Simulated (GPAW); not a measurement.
# Angle-resolved view of monolayer T-SnSe2, strain +2 %, part 2 of 2

Wanted: the bands by layer, the work function or ionisation potential, and valence spectra of monolayer T-SnSe2, strain +2 %. Spin–orbit coupling is left out of the bands unless a step names it.

GPAW 26.7.0; DFT, PBEsol, PAW datasets of GPAW, plane waves, scalar-relativistic.

So far, gap on the k-mesh (eV): step 2 (relaxing the atoms) 0.843.

### Step 3. Bands by layer

The main run: bands along the zone's path, the DOS and the planar potential.

run.py reads:

```python
import json
import numpy as np
from ase import Atoms
from ase.parallel import paropen
from gpaw import GPAW, PW, FermiDirac, Mixer, MixerDif, setup_paths

setup_paths.insert(0, '.')
atoms = Atoms(['Se', 'Sn', 'Se'],
              cell=[[3.88722, 0.0, 0.0], [-1.94361, 3.366431, 0.0], [0.0, 0.0, 18.055728]],
              scaled_positions=[[0.333333, 0.666667, 0.586185], [-0.0, -0.0, 0.5], [0.666667, 0.333333, 0.413815]],
              pbc=(True, True, True))
params = dict(mode=PW(420),
              xc='PBEsol',
              kpts={'size': (12, 12, 1), 'gamma': True},
              occupations=FermiDirac(0.02),
              nbands=-8,
              maxiter=200,
              txt='gs.txt',
              mixer=Mixer(0.05, 8, 80))
atoms.calc = calc = GPAW(**params)
atoms.get_potential_energy()
ef = calc.get_fermi_level()
nk, ns = len(calc.get_ibz_k_points()), calc.get_number_of_spins()
out = dict(free=atoms.get_potential_energy(force_consistent=True), ef=ef, nel=calc.get_number_of_electrons(), cell=atoms.cell[:], frac=atoms.get_scaled_positions(wrap=False),
           eig=[[calc.get_eigenvalues(k, s) for k in range(nk)] for s in range(ns)], forces=atoms.get_forces(apply_constraint=False))
out['v'] = calc.get_electrostatic_potential().mean(axis=(0, 1))
out['site_potential'] = calc.get_atomic_electrostatic_potentials()
dos = calc.dos(shift_fermi_level=False)
e = ef + np.arange(-30, 12, 0.05)
out['e'], out['dos'] = e - ef, dos.raw_dos(e, width=0.12)
kpts = [[0.333333, 0.333333, 0.0], [0.316667, 0.316667, 0.0], [0.3, 0.3, 0.0], [0.283333, 0.283333, 0.0], ..., [0.35, 0.3, 0.0]]  # list cut here
bands = calc.fixed_density(kpts=kpts, symmetry='off', txt='bands.txt', convergence={'bands': -2})
out['band_e'] = [[bands.get_eigenvalues(k, s) for k in range(len(kpts))] for s in range(ns)]
bands.write('bands.gpw', mode='all')
with paropen('out.json', 'w') as f:
    json.dump(out, f, default=lambda a: a.tolist())
```

Started as:

```console
gpaw-setup -f PBEsol Se > setup.log
gpaw-setup -f PBEsol Sn > setup.log
OMP_NUM_THREADS=1 mpirun -n 2 gpaw python run.py > run.log
```

Numbers of over 12 decimals in the logs are rounded to 6 here.

The program printed:

```text
__  _  _
 | _ |_)|_||  |
 |__||  | ||/\| - 26.7.0

units:  Angstrom and eV
cores:  2
OpenMP: True

Versions:

Paths:
        _gpaw.cpython-312-x86_64-linux-gnu.so

Git-hashes:

OMP_NUM_THREADS: 1

Environment variables:
  GPAW_CPUPY:          False
  GPAW_DEBUG:          False
  GPAW_MPI_BACKEND:    cgpaw
  GPAW_MPI_OPTIONS:    None
  GPAW_NO_C_EXTENSION: False
  GPAW_NO_GPU_MPI:     False
  GPAW_TRACE:          False
  GPAW_USE_GPUS:       False

Input parameters:
  mode=PW(ecut=420.0),
  kpts=MonkhorstPack(size=(12, 12, 1), gamma=True),
  maxiter=200,
  mixer=Pulay(name='pulay', nmaxold=8, beta=0.05, weight=80, sigma=0.015, g_ss=None),
  nbands=-8,
  occupations=Occupations(name='fermi-dirac', width=0.02, fixmagmom=False),
  xc=XC(name='PBEsol')

Diagonalizing LCAO Hamiltonian
Converting LCAO to pw mode

         Se

       Sn
             Se

Atoms  # Å, Bohr magnetons
|   | symbol |         x |        y |         z |    initial magnetic moments |
|---|--------|-----------|----------|-----------|-----------------------------|
| 0 |     Se | -0.000002 | 2.244288 | 10.583997 | ( 0.0000,  0.0000,  0.0000) |
| 1 |     Sn |  0.000000 | 0.000000 |  9.027864 | ( 0.0000,  0.0000,  0.0000) |
| 2 |     Se |  1.943612 | 1.122143 |  7.471731 | ( 0.0000,  0.0000,  0.0000) |

Unit cell  # Å
| periodic |         x |        y |         z |   lengths |     angles |
|----------|-----------|----------|-----------|-----------|------------|
|      yes |  3.887220 | 0.000000 |  0.000000 |  3.887220 |  90.000000 |
|      yes | -1.943610 | 3.366431 |  0.000000 |  3.887220 |  90.000000 |
|      yes |  0.000000 | 0.000000 | 18.055728 | 18.055728 | 120.000002 |

Number of symmetries: 2
Symmetry operations  # r_c * U_cc + t_c -> r_c
|   | kind |            matrix            |
|---|------|------------------------------|
| 0 |  E   |  1, 0, 0,  0, 1, 0,  0, 0, 1 |
| 1 |  i   | -1, 0, 0,  0,-1, 0,  0, 0,-1 |

BZ-sampling:
  Number of BZ points: 144
  Number of IBZ points: 74

  Monkhorst-Pack size: [12, 12, 1]
  Monkhorst-Pack shift: [0.041667, 0.041667, 0.0]

K-points  # in reciprocal-cell coordinates
|     |                                coordinates |     weight |
|-----|--------------------------------------------|------------|
|   0 | ( -0.00000000,  -0.00000000,   0.00000000) | 0.00694444 |
|   1 | ( -0.00000000,   0.08333333,   0.00000000) | 0.01388889 |
|   2 | ( -0.00000000,   0.16666667,   0.00000000) | 0.01388889 |
|   3 | ( -0.00000000,   0.25000000,   0.00000000) | 0.01388889 |
|   4 | ( -0.00000000,   0.33333333,   0.00000000) | 0.01388889 |
|   5 | ( -0.00000000,   0.41666667,   0.00000000) | 0.01388889 |
|   6 | ( -0.00000000,   0.50000000,   0.00000000) | 0.00694444 |
|   7 | (  0.08333333,  -0.41666667,   0.00000000) | 0.01388889 |
|   8 | (  0.08333333,  -0.33333333,   0.00000000) | 0.01388889 |
|   9 | (  0.08333333,  -0.25000000,   0.00000000) | 0.01388889 |
| ... |                                            |            |
|  73 | (  0.50000000,   0.50000000,   0.00000000) | 0.00694444 |

Plane wave coefficients: 4693
Cutoff: 420.0 eV

Spin-components: 1 (collinear spins)
Bands:           21
Projectors:      16
Spin-degeneracy: 2
Datatype:        complex128

  Storage: CPU
  Wave functions: 116_686_752 bytes (58_343_376 per core)
  Projectors: 127_799_776 bytes (63_899_888 per core)

Parallelization:
  kpt:    2
  domain: 1
  band:   1

Density:
  Valence electrons: 26.0
  Components: 1
  Grid points: [20 20 90]
  Charge: 0.0  # |e|

Potential:
  Grid points: [20 20 90]

species:
  Se:
    name:    Selenium
    Z:       34.0
    valence: 6
    core:    28
    charge:  0.0  # [|e|]
    compensation charges:
      type: gauss
      rc: 0.27  # [Å]
      lmax: 2
    cutoffs:
      filter: 1.77  # [Å]
      core: 2.67  # [Å]
    projectors
    | kind |    occ | energy [eV] | rcut [Å] |
    |------|--------|-------------|----------|
    |   4s |  2.000 |     -17.281 |    0.847 |
    |   4p |  4.000 |      -6.511 |    1.005 |
    |    s |        |       9.930 |    0.847 |
    |    p |        |      20.700 |    1.005 |
    |    d |        |       0.000 |    0.847 |

    Using partial waves for Se as LCAO basis

  Sn:
    name:    Tin
    Z:       50.0
    valence: 14
    core:    36
    charge:  0.0  # [|e|]
    compensation charges:
      type: gauss
      rc: 0.38  # [Å]
      lmax: 2
    cutoffs:
      filter: 2.23  # [Å]
      core: 2.35  # [Å]
    projectors
    | kind |    occ | energy [eV] | rcut [Å] |
    |------|--------|-------------|----------|
    |   5s |  2.000 |     -10.584 |    1.201 |
    |   5p |  2.000 |      -3.711 |    1.270 |
    |   4d | 10.000 |     -25.798 |    1.185 |
    |    s |        |      16.628 |    1.201 |
    |    p |        |      23.501 |    1.270 |
    |    d |        |       1.413 |    1.185 |

    Using partial waves for Sn as LCAO basis

Reference energy: -300052.566556  # eV

eigensolver:
  PPCG
  Converge bands: occupied
  niter=2

density mixing:
  Pulay-Mixer
  Linear mixing parameters: 0.05
  Old densities: 8
  Fourier metric: weight=80, sigma=0.015

occupation numbers:
  Fermi-Dirac:
    width: 0.0200  # eV

poisson solver:
  ecut: 3360.0  # eV

xc functional:
  name: PBEsol with 2 nearest neighbor stencil

Initialization done in: 3.623 s

convergence criteria:
- Maximum [total energy] change in last 3 cyles: 0.0005 eV / valence electron
- Maximum integral of absolute [dens]ity change: 0.0001 electrons / valence electron
- Maximum integral of absolute [eigenst]ate change: 4e-08 eV^2 / valence electron
maximum number of iterations: 200

SCF iterations
|iter     |     time |      energy | eigst |  dens |
|---------|----------|-------------|-------|-------|
|iter:   1|          |  -13.252325 | +0.02 |       |
|iter:   2|          |  -13.202135 | -2.00 | -1.23 |
|iter:   3|          |  -13.022994 | -2.06 | -1.27 |
|iter:   4|          |  -13.014545 | -2.96 | -1.52 |
|iter:   5|          |  -13.003989 | -3.06 | -1.65 |
|iter:   6|          |  -13.002501c| -3.72 | -2.02 |
|iter:   7|          |  -13.001390c| -4.20 | -2.55 |
|iter:   8|          |  -13.001418c| -5.30 | -3.13 |
|iter:   9|          |  -13.001405c| -5.93 | -3.19 |
|iter:  10|          |  -13.001406c| -6.54 | -3.82 |
|iter:  11|          |  -13.001407c| -6.63 | -3.85 |
|iter:  12|          |  -13.001407c| -7.71c| -4.60c|

Converged in 12 steps
SCF loop duration: 44.964 s (3.747 s/step)
Energy contributions relative to reference atoms: (reference = -300052.566556)

Energy contributions:
  Kinetic:          18.302788
  Coulomb:         -17.481073
  Zero:             -0.117727
  External:          0.000000
  Xc:              -13.705395
  Entropy:          -0.000000
  Spinorbit:         0.000000
  ----------------------------
  Free energy:     -13.001407
  Extrapolated:    -13.001407

dipole moment: (-6.494588, -11.248955, 0.000145)  # |e|*Ang

Fermi level: -2.149
Eigenvalues  # (at kpt = [-0.000, -0.000, 0.000])
| band index |      eig [eV] | occ [0-2] |
|------------|---------------|-----------|
|          0 |       -23.540 |     2.000 |
|        ... |               |           |
|          5 |       -15.927 |     2.000 |
|          6 |       -14.567 |     2.000 |
|          7 |        -7.965 |     2.000 |
|          8 |        -3.427 |     2.000 |
|          9 |        -3.106 |     2.000 |
|         10 |        -3.106 |     2.000 |
|         11 |        -2.701 |     2.000 |
|         12 |        -2.701 |     2.000 |
|         13 |        -1.109 |     0.000 |
|         14 |         0.304 |     0.000 |
|         15 |         1.925 |     0.000 |
|         16 |         1.925 |     0.000 |
|         17 |         3.135 |     0.000 |
|         18 |         3.372 |     0.000 |
|         19 |         4.174 |     0.000 |
|         20 |         5.486 |     0.000 |

Gap: 0.845 eV
Transition (v -> c):
  (s=0, k=22, n=12, [0.17, -0.17, 0.00]) -> (s=0, k=6, n=13, [-0.00, 0.50, 0.00])
Direct/indirect transitions are different
Direct gap: 1.118 eV
Transition at: (s=0, k=73, n=12, [0.50, 0.50, 0.00])

Forces  # eV/Ang
|        x |        y |        z |
|----------|----------|----------|
|  0.00001 | -0.00001 | -0.00022 |  # Se   0
|  0.00000 |  0.00000 |  0.00000 |  # Sn   1
| -0.00001 |  0.00001 |  0.00022 |  # Se   2

Force computation time: 0.284  # s

timing:  # [seconds]
  Total:  83.697  # ━━━━━━━━━━━━━━━━━━━━━━━━━━━━━━━━━━━━━━━━━━━━━━━━━━━━━━━━━
  Init:    3.064  # ━━
  SCF:    44.964  # ━━━━━━━━━━━━━━━━━━━━━━━━━━━━━━╸
  Forces:  0.284  #

Max RSS: 387.449  # MiB
```

Run time: 86 s. Hardware: 2 MPI ranks of Intel Xeon at 2.80GHz (Skylake/Cascade Lake), shared host.

Numbers from this step:

```yaml
free_energy: -13.00 eV
fermi_energy: -2.149 eV
gap_on_the_k_mesh: 0.8446 eV
ionisation_potential_upper_face: 6.198 eV
upper_vacuum_level_less_the_lowest_empty_level_kohn_sham_affinity: 5.353 eV
ionisation_potential_lower_face: 6.198 eV
```

A(k,E), total over k along the path and E. Zero: valence-band maximum.

Ten even steps from '0' (0.01 eV⁻¹) to '9' (4.17 eV⁻¹), each cell a mean:
```
543113433200000146423321126656
001233453245555520000000031000
000000014432122113333333300000
000000000130003320000000000000
000000000003330000000000000000
001122333310000221000000000000
222211000023232112310000002332
000000000000100000023311231000
000000000000000000000022100000
000121101346764333333222100000
654222467769998533344455666666
012333432373225662000000000110
000023103500001315653111100000
001310154000000031024566643100
332234520000000002200000023333
765433000000000000131000000367
001100000000000000002333333210
000000000000000000000000000000
000000001233333210000000000000
000001332100000013310000000000
000132000000000000023200000000
333100000000000000000123333333
```
Columns: k along the path (Å⁻¹) from 0 to 2.55; rows upwards: E (eV) from -7.26 to 5.53.

A(k,E), top over k along the path and E. Zero: valence-band maximum.

Ten even steps from '0' (0.00 eV⁻¹) to '9' (1.28 eV⁻¹), each cell a mean:
```
432113332100000035322321124544
000222342123333320000000021000
000000013321011112222222200000
000000000120002210000000000000
000000000002220000000000000000
001122222200000220000000000000
332211000022122102210000002333
000000000000100000022211221000
000000000000000000000012100000
000122111357874444443332100000
764323578769999533344555677667
013334432363224562000000000110
000023102400000215652111100000
001310143000000020024555543100
332223410000000002100000012333
654332000000000000121000000356
001000000000000000001332332200
000000000000000000000000000000
000000001122222210000000000000
000000121000000012200000000000
000011000000000000011100000000
111000000000000000000011111111
```
Columns: k along the path (Å⁻¹) from 0 to 2.55; rows upwards: E (eV) from -7.26 to 5.53.

A(k,E), middle over k along the path and E. Zero: valence-band maximum.

Ten even steps from '0' (0.00 eV⁻¹) to '9' (1.00 eV⁻¹), each cell a mean:
```
864224434300000168523321137878
001345563369998820000000021000
000000024543233112222211100000
000000000120002220000000000000
000000000002220000000000000000
001122333210000221000000000000
222211000023222112310000002332
000000000000100000023311231000
000000000000000000000022100000
000000000012221000000000000000
321101122225554211112222222223
001101111141113331000000000000
000011002400000203442111000000
001100143000000020013555542100
111244410000000002100000023211
765432000000000000121000000367
000000000000000000001222222200
000000000000000000000000000000
000000002444444420000000000000
000001443100000124420000000000
000354100000000000035310000000
665300000000000000000245555666
```
Columns: k along the path (Å⁻¹) from 0 to 2.55; rows upwards: E (eV) from -7.26 to 5.53.

Peaks of A(k,E) at the labelled points: for each region the eleven nearest the zero at most, each over 6 % of that point's highest, and the highest may be left out; weight and spread sum the levels within three half widths or 0.3 eV, so near peaks share levels. Peaks of the spectral function, the first 40 of 62 rows:

```tsv
point	weight on	E (eV)	A (1/eV)	weight near the peak	rms spread of levels (eV)
K	total	-7.06	3.975	1	0
K	total	-3.52	8.045	2	0
K	total	-3.12	4.272	1	0
K	total	-0.66	7.963	2	0
K	total	1.98	3.992	1	0
K	total	5.48	7.961	2	0
K	top	-7.06	0.459	0.115	0
K	top	-3.52	2.045	0.506	0
K	top	-3.12	1.362	0.324	0
K	top	-0.66	2.694	0.677	0
K	top	1.98	1.291	0.323	0
K	top	5.48	1.979	0.497	0
K	middle	-7.06	1.747	0.44	0
K	middle	-3.52	2.029	0.512	0
K	middle	-3.12	0.313	0.059	0
K	middle	-0.66	0.882	0.221	0
K	middle	1.98	0.953	0.239	0
K	middle	5.48	2.629	0.661	0
Γ	total	-5.38	3.976	1	0
Γ	total	-0.84	4.54	1	0
Γ	total	-0.52	8.492	2	0
Γ	total	-0.12	8.25	2	0
Γ	total	1.48	4.038	1	0
Γ	total	2.9	3.999	1	0
Γ	total	4.52	7.964	2	0
Γ	top	-5.38	0.982	0.247	0
Γ	top	-0.84	1.403	0.309	0
Γ	top	-0.52	2.581	0.605	0
Γ	top	-0.12	2.853	0.696	0
Γ	top	1.48	0.853	0.21	0
Γ	top	2.9	0.895	0.224	0
Γ	top	4.52	1.321	0.33	0
Γ	middle	-5.38	1.436	0.362	0
Γ	middle	-0.84	0.527	0.114	0
Γ	middle	-0.52	1.147	0.276	0
Γ	middle	-0.12	0.628	0.146	0
Γ	middle	1.48	0.965	0.24	0
Γ	middle	2.9	0.663	0.165	0
Γ	middle	4.52	3.273	0.826	0
M	total	-6.92	3.974	1	0
```

From the valence-band maximum. The planar mean, electrostatic potential by z:

```tsv
z (Å)	planar mean, electrostatic potential (eV)
0.0	6.20
0.5	6.20
1.0	6.20
1.5	6.20
2.0	6.20
2.5	6.20
3.0	6.20
3.5	6.20
4.0	6.20
4.5	6.19
5.0	6.17
5.5	6.08
6.0	5.69
6.5	3.94
7.0	-2.93
7.5	-12.9
8.0	-4.79
8.5	-6.11
9.0	-13.4
9.5	-7.02
10.0	-4.22
10.5	-12.6
11.0	-4.29
11.5	3.53
12.0	5.59
12.5	6.06
13.0	6.17
13.5	6.19
14.0	6.20
14.5	6.20
15.0	6.20
15.5	6.20
16.0	6.20
16.5	6.20
17.0	6.20
17.5	6.20
```

The DOS has structure finer than the step of the table below, so its rows give means over 1 eV, whole bins alone (the curve runs from -22.3 to 6.39 eV). Peaks (eV: height): -20.9: 43.3, -11.5: 5.84, -0.3: 6.12, 5.5: 5.41.

Table of DOS by E, zero at the valence-band maximum; means over each step:

```tsv
E (eV)	DOS (states/eV/cell)
-21	10.00
-20	4.5e-5
-19	0
-18	0
-17	0
-16	0
-15	0
-14	0.00176
-13	0.743
-12	2.35
-11	0.906
-10	0
-9	0
-8	0
-7	0.987
-6	0.849
-5	0.165
-4	1.23
-3	1.59
-2	2.34
-1	2.65
0	2.19
1	0.527
2	1.47
3	0.0939
4	1.16
5	2.40
```

Electrostatic potential energy averaged over the atom's compensation charge by atom:

```tsv
atom	electrostatic potential energy averaged over the atom's compensation charge (eV)
Se1	-183
Sn2	-106
Se3	-183
```

States with weight above 0.08 nearest the zero at K of the zone, within the window kept, -7.1 to 5.6 eV (levels that the program groups as degenerate share a row):

```tsv
E (eV)	weight, total	weight, top	weight, middle
-7.06	1.00	0.12	0.44
-3.53	2.00	0.51	0.51
-3.11	1.00	0.32	0.06
-0.66	2.00	0.68	0.22
1.98	1.00	0.32	0.24
5.48	2.00	0.50	0.66
```

States with weight above 0.08 nearest the zero at Γ of the zone, within the window kept, -7.1 to 5.6 eV (levels that the program groups as degenerate share a row):

```tsv
E (eV)	weight, total	weight, top	weight, middle
-5.37	1.00	0.25	0.36
-0.84	1.00	0.31	0.11
-0.52	2.00	0.60	0.28
-0.11	2.00	0.70	0.15
1.48	1.00	0.21	0.24
2.90	1.00	0.22	0.17
4.52	2.00	0.33	0.83
```

States with weight above 0.08 nearest the zero at M of the zone, within the window kept, -7.1 to 5.6 eV (levels that the program groups as degenerate share a row):

```tsv
E (eV)	weight, total	weight, top	weight, middle
-6.91	1.00	0.15	0.40
-4.22	1.00	0.28	0.19
-2.24	1.00	0.24	0.23
-2.09	1.00	0.30	0.21
-0.52	1.00	0.31	0.14
-0.27	1.00	0.38	0.03
0.84	1.00	0.27	0.27
4.08	1.00	0.26	0.13
```

The largest force component on a free atom is 0.000 eV/Å, so the atoms are at rest for these settings too.

### Step 4. What came out

- ionisation potential: 6.20 eV
- electron affinity (Kohn–Sham): 5.35 eV

In words: The valence top of monolayer T-SnSe2, strain +2 % lies 6.20 eV below the vacuum and the lowest empty level 5.35 eV. The gap on the path is indirect, from a point between Γ and M to M. The strain counts from the parent's lattice, not from this functional's own. Spin–orbit coupling is left out, which matters for the heavy atoms here. The affinity uses the Kohn–Sham gap, which is too small, so the true affinity is lower and the true ionisation potential usually higher.

[Logs are printed without paths, hosts, clocks, repeated set-up lines and the standing remarks that a program may print on its own settings, such as how far it seeks lower states.]

[Hosts, paths, dates, database ids (printed as entryN), source tags and the programs' standing remarks are cut or masked in the printed files.]

[Maps of the electrostatic potential energy from the unnamed code leave out the sawtooth potential of an applied field or a dipole correction, so their vacuum need not be flat; work functions include it.]
